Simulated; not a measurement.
# YVO4 (I4_1/amd): V_O, q = 0, part 2 of 2

Aim: the structure, spin and electronic states of V_O in YVO4 (I4_1/amd) with charge 0. The model is a cell of 24 host atoms with 1 O taken out.

Plane-wave PAW DFT, PBEsol; relaxation and single points of a defect supercell.

So far: The structure; Geometry, PBEsol.

**3. Levels and charges at this geometry**

Level of this step: plane-wave PAW DFT, PBEsol; single point of a neutral defect supercell on the structure relaxed with PBEsol; PAW set soft_1.

The relaxed structure is kept and the sampling changed to a 2×2×2 shifted mesh. This run also reports how far each state near the gap is spread.

The sampling is now a 2×2×2 shifted mesh.

q0.point/input.yaml reads:

```yaml
crystal:
  checkpoint: "../q0.relax.run"
  host: checkpoint
basis:
  ecutwfc: 420
  xc_grid: 2
hamiltonian:
  xc: pbesol
  pseudopotentials: { kind: paw, paw: { folder: soft_1 }, xc_functional: pbe }
kpoints:
  mp_grid: { grid: [2, 2, 2], shift: [0.5, 0.5, 0.5] }
scf:
  occupations: { method: fermi_dirac, width: 0.01 }
  max_iter: 60
output:
  forces: true
  eigenvalues: true
  charged_corrections:
    epsilon: [4.01, 4.01, 4.89]
    static_epsilon: [9.78, 9.78, 15.47]
    defect_position: [0.184622, 0.5, 0.575205]
  eigenstates: { localisation: true }
  populations: true
  band_densities: [{ bands: [v1, v1] }, { bands: [c1, c1] }]
  write_density: true
  write_potential: true
  volumetric_format: npy
checkpoint:
  read: "../q0.relax.run"
  write: "../q0.point.run"
  compress: false
  write_wavefunctions: false
  write_every: 100000
```

The run is started by

```bash
> dft run input.yaml --threads 4 --pin off --max-ram 15073MiB --backend cpu --events-out ev --progress --plain --runs-dir out
```

Numbers of over 12 decimals in the logs are rounded to 6 here.

The program printed:

```text
[...]
crystal.checkpoint: the structure is that of <dir>, a `relax` run, at its step 7: its result, under pbesol at a charge of 0 e; 23 atoms read, 0 with a starting moment; crystal.structure_sha256 for this input is
[...]
Crystal: 23 atoms, lattice volume = 315.274 Å³
Basis set: ecut = 420 eV, 6121 PW (Γ), exchange–correlation on 96×96×90 points (8 copies of the dense FFT grid, shifted against one another)
Bands: 116, of which v1, the nominal top of the filled ones, is band 93 counted from 1 (92 counted from 0)
Symmetry: 1 space group operations
[...]
k-points: 4 of 8 (time reversal used)
[...]
Stability of the state it starts from, as read at its close in the unpolarized treatment: not read negative (Ritz values of 1 − χ₀K, real part plus size of imaginary part, from 1.1 to 1.1, by its mixing steps under no symmetry)
[...]
iter 1 solved again at ethr=9.39e-6 eV; its pass at ethr=3.10e-3 eV (dr2=1.75e-2 eV) is discarded
[...]
SCF iter  10: F=-35164.566605 eV  HF=-35164.566605 eV  |F-HF|=1.20e-8  |Δ(HF+E_count)|=   2.59e-8  Δρ=4.22e-6  dr2=6.43e-8  ethr=5.38e-11  ⟨swp⟩=8.5  Hψ=2698  notcnv=0
SCF 1 converged in 10 iterations: F = -35164.566605 eV  dr2 = 6.43e-8
[...]
SCF converged after 10 iterations
Free energy (F): -35164.566605 eV
[...]
Internal energy: -35164.566605 eV  (E = F + TS)
E sigma→0 (E₀):  -35164.566605 eV
Fermi energy:    9.126148 eV
[...]
--- Forces (eV/Å), atoms counted from 1 ---
  atom   1  Y      0.01189891     0.00801106    -0.00864702
  atom   2  Y      0.05046031    -0.02614265     0.05598785
  atom   3  Y      0.08240530     0.02306891     0.02467032
  [... 3 atoms left out ...]
  atom   7  V      0.11323115     0.02541099    -0.00273223
  [... 3 atoms left out ...]
  atom  11  O      0.02852541     0.01216161    -0.05343620
  atom  12  O     -0.01576019     0.01508183    -0.00482461
  atom  13  O      0.02183376     0.05640204     0.07266908
  [... 1 atom left out ...]
  atom  15  O     -0.11337021     0.00973431    -0.01314143
  atom  16  O      0.01885650     0.02150712     0.00542034
  [... 3 atoms left out ...]
  atom  20  O      0.00624173    -0.00210849    -0.14064402
  [... 1 atom left out ...]
  atom  22  O     -0.00453613    -0.07640006     0.05346140
  [... 1 atom left out ...]
  max |Σ_I F_I| component: 1.71e-5 eV/Å
--- Band table (eV) ---
[...]
[... further k-points left out ...]
--- Löwdin populations: 23 sites ---
  site symbol       q [e]
     0      Y      9.8825
     1      Y      9.9081
     2      Y      9.9622
  [... 3 atoms left out ...]
     6      V     11.9480
  [... 3 atoms left out ...]
    10      O      6.5953
    11      O      6.5999
    12      O      6.5971
  [... 1 atom left out ...]
    14      O      6.6235
    15      O      6.6053
  [... 3 atoms left out ...]
    19      O      6.6179
  [... 1 atom left out ...]
    21      O      6.6035
  [... 1 atom left out ...]
  spilling = 0.003714 (of n_electrons = 186.000000)
--- Band densities, each state counted as filled ---
  window                                       electrons  max residual (eV)  cut levels
  bands: [v1, v1]                               2.000000            8.1e-10           0
  bands: [c1, c1]                               2.000000             2.1e-5           0
```

Elapsed: 4.9 s, on 4 threads of Intel Xeon Platinum 8488C (Sapphire Rapids), shared host; peak memory 0.99 GiB; 18 s of CPU time.

Reading the cycles: dr2 is the Hartree energy of the density residual (eV), the measure of convergence; HF is the Harris–Foulkes estimate of the energy, which meets the free energy F at convergence.

Under PBEsol at a 2×2×2 shifted mesh the largest force component on this structure is 0.30 eV/Å, so it isn't at rest in these settings.

From eigenstates.tsv, first k-point; energies on the run's zero. The participation number counts the atoms that a state is spread over, of 23; bands count from 0.

| spin | band | energy (eV) | occupation | participation | largest share on | share |
| --- | --- | --- | --- | --- | --- | --- |
| both | 87 | 5.511 | 2.00 | 11.3 | O23 | 0.17 |
| both | 88 | 5.552 | 2.00 | 12.1 | O18 | 0.13 |
| both | 89 | 5.624 | 2.00 | 11.8 | O12 | 0.12 |
| both | 90 | 5.646 | 2.00 | 11.1 | O23 | 0.15 |
| both | 91 | 5.882 | 2.00 | 12.5 | O21 | 0.12 |
| both | 92 | 8.759 | 2.00 | 2.6 | V7 | 0.60 |
| both | 93 | 9.449 | 0.00 | 6.3 | V6 | 0.31 |
| both | 94 | 9.682 | 0.00 | 2.9 | V6 | 0.57 |
| both | 95 | 9.749 | 0.00 | 7.5 | V6 | 0.27 |
| both | 96 | 9.771 | 0.00 | 3.4 | V8 | 0.52 |
| both | 97 | 9.874 | 0.00 | 3.9 | V5 | 0.48 |

Under PBEsol at the first k-point of a 2×2×2 shifted mesh, the highest filled state is spread over 3 of 23 atoms, and the lowest empty one, 0.69 eV above it, is spread over 6 of 23 atoms.

Löwdin populations of the atoms near the centre, and their excess over far atoms of the same element, which can also hold differences between inequivalent host sites (the log counts sites from 0):

```
atom  distance from the centre (Å)  electrons  excess
  V7                          1.80     11.948   0.375
  Y2                          2.34      9.908   0.029
 O20                          2.53      6.618   0.022
  Y3                          2.53      9.962   0.084
 O15                          2.59      6.623   0.028
 O22                          2.80      6.603   0.008
 O16                          2.83      6.605   0.010
 O13                          2.98      6.597   0.002
```

Smooth density of the highest filled band in the ac plane at fractional y = 0.500, through the centre, with atoms of Y and V and O within 0.45 Å of it.

Ten steps, logarithmic in the rise over the least value, from '0' (0.00 × 1e-1 Å⁻³) to '9' (9.39 × 1e-1 Å⁻³), each cell a mean:
```
00000001244320012331
11011100032110123553
75122210000000124798
96543211000000124799
99764321000000012469
78765432100000000056
56654432101000000011
45554332101000022002
34443322010121011012
33332210010121000001
23221100000010000000
11100000000000000011
11000121000012000011
11101221000012100012
10000111012002310123
10000001233101100122
00000002444320001111
```
Columns run along a (7.1 Å), rows up along c (6.2 Å). Atoms in or near the plane, at fractional coordinates: Y at (0.51, 0.50), Y at (0.99, 0.23), V at (0.49, 0.00), V at (0.98, 0.75), O at (0.82, 0.55), O at (0.68, 0.17), O at (0.31, 0.20).

Smooth density of the lowest empty band in the ac plane at fractional y = 0.500, through the centre, with atoms of Y and V and O within 0.45 Å of it.

Ten steps, logarithmic in the rise over the least value, from '0' (-0.01 Å⁻³) to '9' (0.65 Å⁻³), each cell a mean:
```
11111111588511111111
11111111100111111111
31211111111111111123
53221111111111111245
53221111111111111235
21111111111111111112
11111111111111112111
11111111111111112211
11111111112111112111
11111111111111111111
11111111111111111111
11111111111111111111
11111122111112111111
11111242111124311111
11111121100113211111
11111111366311111111
11111111799711111111
```
Columns run along a (7.1 Å), rows up along c (6.2 Å). Atoms in or near the plane, at fractional coordinates: Y at (0.51, 0.50), Y at (0.99, 0.23), V at (0.49, 0.00), V at (0.98, 0.75), O at (0.82, 0.55), O at (0.68, 0.17), O at (0.31, 0.20).

Electrostatic potential energy in the ac plane at fractional y = 0.500, through the centre, with atoms of Y and V and O within 0.45 Å of it. With pseudopotentials it is smooth inside the atoms' cores, unlike the true potential.

Ten even steps from '0' (-47 eV) to '9' (12 eV), each cell a mean:
```
99999996222269999998
67999998533589999986
24799999877899999742
22699999999999999622
23699999988999999622
25899999876789986642
78999998521368842366
99999997200037830269
99999986200037853479
88999997400148998888
46899998754579999864
02689877888888999630
00488424899964488510
01587202688831268610
13798434655631269742
67899976322355699986
89999996222269999998
```
Columns run along a (7.1 Å; values clipped at the 3rd and 97th percentile), rows up along c (6.2 Å). Atoms in or near the plane, at fractional coordinates: Y at (0.51, 0.50), Y at (0.99, 0.23), V at (0.49, 0.00), V at (0.98, 0.75), O at (0.82, 0.55), O at (0.68, 0.17), O at (0.31, 0.20).

**4. A series in k-mesh**

q0.s0/input.yaml reads:

```yaml
crystal:
  checkpoint: "../q0.relax.run"
  host: checkpoint
basis:
  ecutwfc: 420
  xc_grid: 2
hamiltonian:
  xc: pbesol
  pseudopotentials: { kind: paw, paw: { folder: soft_1 }, xc_functional: pbe }
kpoints:
  mp_grid: { grid: [1, 1, 1] }
scf:
  occupations: { method: fermi_dirac, width: 0.01 }
  max_iter: 60
output:
  forces: true
  eigenvalues: true
  charged_corrections:
    epsilon: [4.01, 4.01, 4.89]
    static_epsilon: [9.78, 9.78, 15.47]
    defect_position: [0.184622, 0.5, 0.575205]
checkpoint:
  read: "../q0.relax.run"
  write: "../q0.s0.run"
  compress: false
  write_wavefunctions: false
  write_every: 100000
```

Single points on the same structure, on Intel Xeon Platinum 8488C (Sapphire Rapids), shared host:

| setting | threads | energy less the last (eV) | largest force (eV/Å) | SCF cycles | time | peak memory (GiB) |
| --- | --- | --- | --- | --- | --- | --- |
| 1x1x1 Gamma | 4 | 0.3064 | 0.803 | 12 | 1.3 s | 0.53 |
| 1x1x1 zone corner | 4 | -0.3889 | 0.910 | 12 | 1.3 s | 0.59 |
| 2x2x2 Gamma | 4 | 0.0142 | 0.277 | 11 | 4.5 s | 1.2 |
| 2x2x2 shifted | 4 | -0.0085 | 0.301 | 10 | 4.2 s | 1.00 |
| 3x3x3 Gamma | 4 | 0.0000 | 0.278 | 10 | 15 s | 1.3 |

From the caveats of place-levels on the PBEsol run of this state at a 2×2×2 shifted mesh, each cut to its opening words:

- charge 0: its displacements don't fall off away from the defect: farther atoms stand 0.036 Å off the host's places

**5. Summary of results**

| Property | Result |
| --- | --- |
| charge | 0 |
| total moment | none, the run has no spin polarisation |
| energy gained in the first finished relaxation of this state as set up | 0.74 eV, from the randomly displaced start |
| largest displacement from the ideal sites | 0.15 Å |
| atoms nearest to the centre | V 1.80, Y 2.34, O 2.53, Y 2.53, O 2.59, O 2.80, O 2.83 Å |
| highest filled state at the first k-point | spread over 3 of 23 atoms |
| lowest empty state at the first k-point | 0.69 eV above it, spread over 6 of 23 atoms |

At charge 0 the cell relaxes by 0.74 eV from its start (a figure that depends in part on that start) in its first finished relaxation; after the last one (PBEsol) atoms stand up to 0.15 Å from the ideal sites; at the first k-point the highest filled state is spread over 3 of 23 atoms and the lowest empty one lies 0.69 eV above it. place-levels (PBEsol) holds charge 0 at 0 μB (lowest) and 2 μB (0.32 eV over the lowest), and puts (+1/0) at 2.44 eV and (0/−1) at 2.94 eV (with band filling) above the valence top, with a gap of 2.93 eV. The energy fell by 0.737 eV from the randomly displaced start; against the sites as typed, O20 ends farthest off, by 0.15 Å, once the mean shift is taken out. What this leaves open: the images are only 6.2 Å apart; PBEsol makes the gap too small and tends to spread out bound carriers; force components of up to 0.30 eV/Å remain in a run at the final settings.

[Logs are printed without paths, hosts, clocks, repeated set-up lines and the standing remarks that a program may print on its own settings, such as how far it seeks lower states.]

[Hosts, paths, dates, database ids (printed as entryN), source tags and the programs' standing remarks are cut or masked in the printed files.]

[A defect's name tells the site on which it was built; relaxed atoms can leave that site.]

[For some hosts the program warned that the k-mesh of the response run may be too coarse for force constants and the static dielectric constant; such warnings are not shown here.]
